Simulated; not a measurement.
# Magnetic state of CoO from several starts, part 2 of 2

A self-consistent run ends on one state, which hangs on the start. Several orders of CoO are therefore started and their energies compared.

Plane-wave spin-polarised DFT; first run at PBEsol with U = 3.5 eV on Co d; each input names its own settings.

So far, largest site moment (μB): step 2 (run 1 (ferro +)) 2.59; step 3 (order 2, typed as antiferro q=(0,1/2,1/2) +−) 2.58; step 4 (start 3: antiferro q=(0,0,1/2) +−) 2.52.

### Step 5. Order 4, typed as antiferro q=(1/2,1/2,1/2) +−

Level of this step: PBEsol with U = 3.5 eV on Co d; plane-wave spin-polarised DFT, collinear, PAW, self-consistent single point; PAW set soft_1.

The shells start from the occupation matrices of the lowest run so far, in the hope that the orders share one orbital state.

This order needs a doubled cell of 4 atoms.

This run holds the same structure in another cell (a 2.996 → 5.992 Å, b 2.996 → 5.180 Å, c 5.992 → 5.180 Å, α 60.3 → 33.8°, β 60.3 → 30.2°, γ 60.3 → 30.2°).

The input, input.yaml:

```yaml
crystal:
  lattice:
    - [3.010939089, 1.7383664936, 4.8798538124]
    - [0.0, 1.7383664936, 4.8798538124]
    - [1.5054695445, -0.8691832468, 4.8798538124]
  atoms:
    - { symbol: Co, position: [0.0, 0.0, 0.0], spin: 3.0 }
    - { symbol: Co, position: [0.5, 0.0, 0.0], spin: -3.0 }
    - { symbol: O, position: [0.75, 0.5, 0.5] }
    - { symbol: O, position: [0.25, 0.5, 0.5] }
magnetization:
  spin_polarized: true
kpoints:
  mp_grid: { grid: [6, 12, 12] }
hamiltonian:
  xc: pbesol
  hubbard:
    occupation_matrices:
      a0_more:
        matrix:
          - [0.998, 0.0, 0.0001, 0.0002, 0.0]
          - [0.0, 0.9928, 0.0, 0.0, -0.0023]
          - [0.0001, 0.0, 0.9933, -0.0024, 0.0]
          - [0.0002, 0.0, -0.0024, 0.9946, 0.0]
          - [0.0, -0.0023, 0.0, 0.0, 0.9953]
      a0_less:
        matrix:
          - [0.0525, 0.0, -0.0173, 0.0183, 0.0]
          - [0.0, 0.5897, 0.0, 0.0, -0.4151]
          - [-0.0173, 0.0, 0.5847, -0.4156, 0.0]
          - [0.0183, 0.0, -0.4156, 0.5626, 0.0]
          - [0.0, -0.4151, 0.0, 0.0, 0.5607]
    sites:
      - { site: 0, l: d, u_eff: 3.5, starting_ns: [{ spin: up, occupation_matrix: a0_more }, { spin: down, occupation_matrix: a0_less }] }
      - { site: 1, l: d, u_eff: 3.5, starting_ns: [{ spin: up, occupation_matrix: a0_less }, { spin: down, occupation_matrix: a0_more }] }
    projectors: ortho-atomic
  pseudopotentials: { kind: paw, paw: { folder: soft_1 }, xc_functional: pbe }
scf:
  occupations: { method: fermi_dirac, width: 0.05 }
  lower_state_search: "off"
checkpoint:
  write: ground.run
  compress: false
  write_wavefunctions: false
  write_every: 100000
```

The run is started by

```
$ dft run input.yaml --threads 4 --pin off --max-ram 8192MiB --backend cpu --events-out ev --progress --plain --runs-dir out
```

Numbers of over 12 decimals in the logs are rounded to 6 here.

The program printed:

```text
Warning: crystal.symmetry: narrowed to the stabiliser of the occupation matrices — unitary ops 12 → 4, anti-unitary 12 → 4; lowered by the specified shells (site 0, l: d), (site 1, l: d); largest admitted image defect 4.4e-16, smallest excluded 2.7e-2 — at a splitting's scale: the group the occupation matrices' own texture admits
[...]
Crystal: 4 atoms, lattice volume = 38.313 Å³
[...]
Free energy (F): -11302.984386 eV
[...]
Internal energy: -11302.984386 eV  (E = F + TS)
E sigma→0 (E₀):  -11302.984386 eV
Fermi energy:    14.006420 eV
[...]
--- Specified on-site occupations, and those of the state reported ---
  electrons in the specified blocks: 14.6484 specified, 14.6549 found
[...]
Occupation matrices written to <dir>
[key lines of the parts left out:]
SCF converged after 16 iterations
Magnetization: 0.0000 μB (23.0000 up, 23.0000 down)
```

It took 7.1 s on 4 threads of Arm Neoverse V1, shared host; peak memory 0.67 GiB; 27 s of CPU time.

The run ends antiferromagnetic, with moments up to 2.52 μB, 51.4 meV an atom below the first run in free energy.

### Step 6. Start 5: antiferro q=(0,0,1/2) +−

An open shell under U can end in several orbital states, so this order is run again from the occupation matrices of the lowest run so far.

The input, input.yaml:

```yaml
crystal:
  lattice:
    - [1.5054695445, 0.8691832468, 2.4399269062]
    - [-1.5054695445, 0.8691832468, 2.4399269062]
    - [0.0, -3.4767329872, 4.8798538124]
  atoms:
    - { symbol: Co, position: [0.0, 0.0, 0.0], spin: 3.0 }
    - { symbol: Co, position: [0.0, 0.0, 0.5], spin: -3.0 }
    - { symbol: O, position: [0.5, 0.5, 0.25] }
    - { symbol: O, position: [0.5, 0.5, 0.75] }
magnetization:
  spin_polarized: true
kpoints:
  mp_grid: { grid: [12, 12, 6] }
hamiltonian:
  xc: pbesol
  hubbard:
    occupation_matrices:
      a0_more:
        matrix:
          - [0.998, 0.0, 0.0, 0.0, 0.0]
          - [0.0, 0.9936, 0.0, 0.0, -0.0025]
          - [0.0, 0.0, 0.9936, -0.0025, 0.0]
          - [0.0, 0.0, -0.0025, 0.9943, 0.0]
          - [0.0, -0.0025, 0.0, 0.0, 0.9943]
      a0_less:
        matrix:
          - [0.0553, 0.0, 0.0, 0.0, 0.0]
          - [0.0, 0.5901, 0.0, 0.0, -0.4156]
          - [0.0, 0.0, 0.59, -0.4156, 0.0]
          - [0.0, 0.0, -0.4156, 0.5588, 0.0]
          - [0.0, -0.4156, 0.0, 0.0, 0.5587]
    sites:
      - { site: 0, l: d, u_eff: 3.5, starting_ns: [{ spin: up, occupation_matrix: a0_more }, { spin: down, occupation_matrix: a0_less }] }
      - { site: 1, l: d, u_eff: 3.5, starting_ns: [{ spin: up, occupation_matrix: a0_less }, { spin: down, occupation_matrix: a0_more }] }
    projectors: ortho-atomic
  pseudopotentials: { kind: paw, paw: { folder: soft_1 }, xc_functional: pbe }
scf:
  occupations: { method: fermi_dirac, width: 0.05 }
  lower_state_search: "off"
checkpoint:
  write: ground.run
  compress: false
  write_wavefunctions: false
  write_every: 100000
```

The program printed:

```text
[...]
Crystal: 4 atoms, lattice volume = 38.313 Å³
Basis set: ecut = 420 eV, 707 PW (Γ)
Bands: 32, of which v1, the nominal top of the filled ones, is band 23 counted from 1 (22 counted from 0)
Symmetry: 4 space group operations
[...]
k-points: 242 of 864
[...]
Starting moments: Σ|m| = 6 μB on 2 of 4 sites
[...]
Free energy (F): -11302.964209 eV
[...]
Internal energy: -11302.964209 eV  (E = F + TS)
E sigma→0 (E₀):  -11302.964209 eV
Fermi energy:    13.965488 eV
[...]
--- Specified on-site occupations, and those of the state reported ---
  electrons in the specified blocks: 14.6534 specified, 14.6503 found
[...]
Occupation matrices written to <dir>
[key lines of the parts left out:]
SCF converged after 18 iterations
Magnetization: 0.0000 μB (23.0000 up, 23.0000 down)
```

Elapsed: 15 s, on 4 threads; peak memory 0.73 GiB.

The run ends antiferromagnetic, with moments up to 2.52 μB, 46.4 meV an atom below the first run in free energy.

It ends on the same state as the earlier run of this order.

### Step 7. Start 6: ferro +

The same order again, its shells started from the orbital state of the lowest run.

input.yaml, as its differences from that of step 6:

```diff
@@ -4,8 +4,6 @@
     - [-1.5054695445, 0.8691832468, 2.4399269062]
-    - [0.0, -3.4767329872, 4.8798538124]
+    - [0.0, -1.7383664936, 2.4399269062]
   atoms:
     - { symbol: Co, position: [0.0, 0.0, 0.0], spin: 3.0 }
-    - { symbol: Co, position: [0.0, 0.0, 0.5], spin: -3.0 }
-    - { symbol: O, position: [0.5, 0.5, 0.25] }
-    - { symbol: O, position: [0.5, 0.5, 0.75] }
+    - { symbol: O, position: [0.5, 0.5, 0.5] }
 magnetization:
@@ -13,3 +11,3 @@
 kpoints:
-  mp_grid: { grid: [12, 12, 6] }
+  mp_grid: { grid: [12, 12, 12] }
 hamiltonian:
@@ -34,3 +32,2 @@
       - { site: 0, l: d, u_eff: 3.5, starting_ns: [{ spin: up, occupation_matrix: a0_more }, { spin: down, occupation_matrix: a0_less }] }
-      - { site: 1, l: d, u_eff: 3.5, starting_ns: [{ spin: up, occupation_matrix: a0_less }, { spin: down, occupation_matrix: a0_more }] }
     projectors: ortho-atomic
```

The program printed:

```text
[...]
Crystal: 2 atoms, lattice volume = 19.156 Å³
Basis set: ecut = 420 eV, 339 PW (Γ)
Bands: 17, of which v1, the nominal top of the filled ones, is band 12 counted from 1 (11 counted from 0)
Symmetry: 4 space group operations
k-points: 476 of 1728
[...]
Starting moments: Σ|m| = 3 μB on 1 of 2 sites
[...]
Free energy (F): -5651.389327 eV
[...]
Internal energy: -5651.389327 eV  (E = F + TS)
E sigma→0 (E₀):  -5651.389327 eV
Entropy (-TS):   -0.000000 eV (-0.000 meV/atom)
Fermi energy:    14.126309 eV
[...]
--- Specified on-site occupations, and those of the state reported ---
  electrons in the specified blocks: 7.3267 specified, 7.2943 found
[...]
Occupation matrices written to <dir>
[key lines of the parts left out:]
SCF converged after 12 iterations
Magnetization: 3.0000 μB (13.0000 up, 10.0000 down)
```

Wall time 6.5 s (4 threads); peak memory 0.52 GiB; 24 s of CPU time.

The run ends ferromagnetic, with moments up to 2.59 μB.

It ends on the same state as the earlier run of this order.

### Step 8. Order 7, typed as antiferro q=(0,1/2,1/2) +−

An open shell under U can end in several orbital states, so this order is run again from the occupation matrices of the lowest run so far.

input.yaml, as its differences from that of step 7:

```diff
@@ -3,6 +3,8 @@
     - [1.5054695445, 0.8691832468, 2.4399269062]
-    - [-1.5054695445, 0.8691832468, 2.4399269062]
-    - [0.0, -1.7383664936, 2.4399269062]
+    - [-3.010939089, 1.7383664936, 4.8798538124]
+    - [-1.5054695445, -0.8691832468, 4.8798538124]
   atoms:
     - { symbol: Co, position: [0.0, 0.0, 0.0], spin: 3.0 }
+    - { symbol: Co, position: [0.0, 0.5, 0.0], spin: -3.0 }
+    - { symbol: O, position: [0.5, 0.0, 0.5] }
     - { symbol: O, position: [0.5, 0.5, 0.5] }
@@ -11,3 +13,3 @@
 kpoints:
-  mp_grid: { grid: [12, 12, 12] }
+  mp_grid: { grid: [12, 6, 12] }
 hamiltonian:
@@ -32,2 +34,3 @@
       - { site: 0, l: d, u_eff: 3.5, starting_ns: [{ spin: up, occupation_matrix: a0_more }, { spin: down, occupation_matrix: a0_less }] }
+      - { site: 1, l: d, u_eff: 3.5, starting_ns: [{ spin: up, occupation_matrix: a0_less }, { spin: down, occupation_matrix: a0_more }] }
     projectors: ortho-atomic
```

The program printed:

```text
[...]
Crystal: 4 atoms, lattice volume = 38.313 Å³
Basis set: ecut = 420 eV, 723 PW (Γ), FFT grids on a1, a2−a3, −a1+a3
Bands: 32, of which v1, the nominal top of the filled ones, is band 23 counted from 1 (22 counted from 0)
Symmetry: 2 space group operations
k-points: 436 of 864
[...]
Starting moments: Σ|m| = 6 μB on 2 of 4 sites
[...]
Free energy (F): -11302.739017 eV
[...]
Internal energy: -11302.739017 eV  (E = F + TS)
E sigma→0 (E₀):  -11302.739017 eV
Entropy (-TS):   -0.000000 eV (-0.000 meV/atom)
Fermi energy:    14.320445 eV
[...]
--- Specified on-site occupations, and those of the state reported ---
  electrons in the specified blocks: 14.6534 specified, 14.5787 found
[...]
Occupation matrices written to <dir>
[key lines of the parts left out:]
SCF converged after 14 iterations
Magnetization: 0.0000 μB (23.0000 up, 23.0000 down)
```

It took 12 s on 4 threads; peak memory 0.96 GiB.

The run ends antiferromagnetic, with moments up to 2.58 μB, 9.91 meV an atom above the first run in free energy.

It ends on the same state as the earlier run of this order.

### Step 9. Ranking

Lowest of the starts tried; no proof of the ground state. Ranking, by row:

```
                 typed order        final state  order kept  energy over the lowest (meV an atom)  energy (meV a magnetic atom)  largest moment (μB)  net moment (μB a cell)  atoms
antiferro q=(1/2,1/2,1/2) +-  antiferromagnetic         yes                                     0                             0                2.516                       0      4
    antiferro q=(0,0,1/2) +-  antiferromagnetic         yes                                 5.044                         10.09                2.519                       0      4
                     ferro +      ferromagnetic         yes                                 51.43                         102.9                 2.59                       3      2
  antiferro q=(0,1/2,1/2) +-  antiferromagnetic         yes                                 61.34                         122.7                2.582                       0      4
```

### Step 10. Check by the couplings

Couplings from a run on the lowest state (constrained moments), the nearest shells, then any above a tenth of the largest J:

| pair | distance (Å) | mean J (meV) | range within the shell (meV) |
| --- | --- | --- | --- |
| Co–Co | 3.00 | 0.428 | 0 |
| Co–Co | 3.01 | 1.96 | 0 |
| Co–Co | 4.25 | -7.66 | 0 |
| Co–Co | 5.18 | 0.0332 | 0 |
| Co–Co | 5.21 | 0.00837 | 0 |
| Co–Co | 5.22 | 0.0111 | 0 |
| Co–Co | 5.99 | -0.123 | 0 |
| Co–Co | 6.02 | -0.118 | 0 |

With E = −Σ J e·e over ordered pairs, summed pair by pair out to 9.48 Å, the orders cost (meV a magnetic atom):

```csv
typed order,self-consistent,from the couplings
"antiferro q=(1/2,1/2,1/2) +-",0.0,0.0
"antiferro q=(0,0,1/2) +-",10.1,11.8
ferro +,102.9,87.3
"antiferro q=(0,1/2,1/2) +-",122.7,105.3
```

### Step 11. Results

- lowest state found: antiferromagnetic (typed antiferro q=(1/2,1/2,1/2) +−)
- largest site moment in that state: 2.52 μB
- net moment a cell in that state: 0 μB
- next state: antiferromagnetic, 10.1 meV a magnetic atom higher

In words: Of the runs that finished, the antiferromagnetic state from the start «antiferro q=(1/2,1/2,1/2) +−» lies lowest, with moments up to 2.52 μB, 10 meV a magnetic atom below the next, another antiferromagnetic state. The moments on Co change by no more than 3 % between the orders, so they keep their size. The couplings rank the orders as the self-consistent runs do; the largest miss is 17.4 meV, on an order at 123 meV.

Caveats: Only 4 distinct end states were reached, which is no proof of the ground state: further patterns and wavevectors are not in the ranking. The cell is a computed entry of a database, at its computed volume; whether it is the phase that this substance takes at low temperature was not checked, so the results belong to this structure alone. The program's own search for lower states was off in the run that this rests on.

[Logs and program files are shortened in this print: banners, set-up blocks, solver, clock and traceback lines can be left out without a mark of their own.]

[Logs are printed without paths, hosts, clocks, repeated set-up lines and the standing remarks that a program may print on its own settings, such as how far it seeks lower states.]

[Hosts, paths, dates, database ids (printed as entryN), source tags and the programs' standing remarks are cut or masked in the printed files.]

[Where a cell is said to come from a database of computed structures, the database is the Materials Project.]
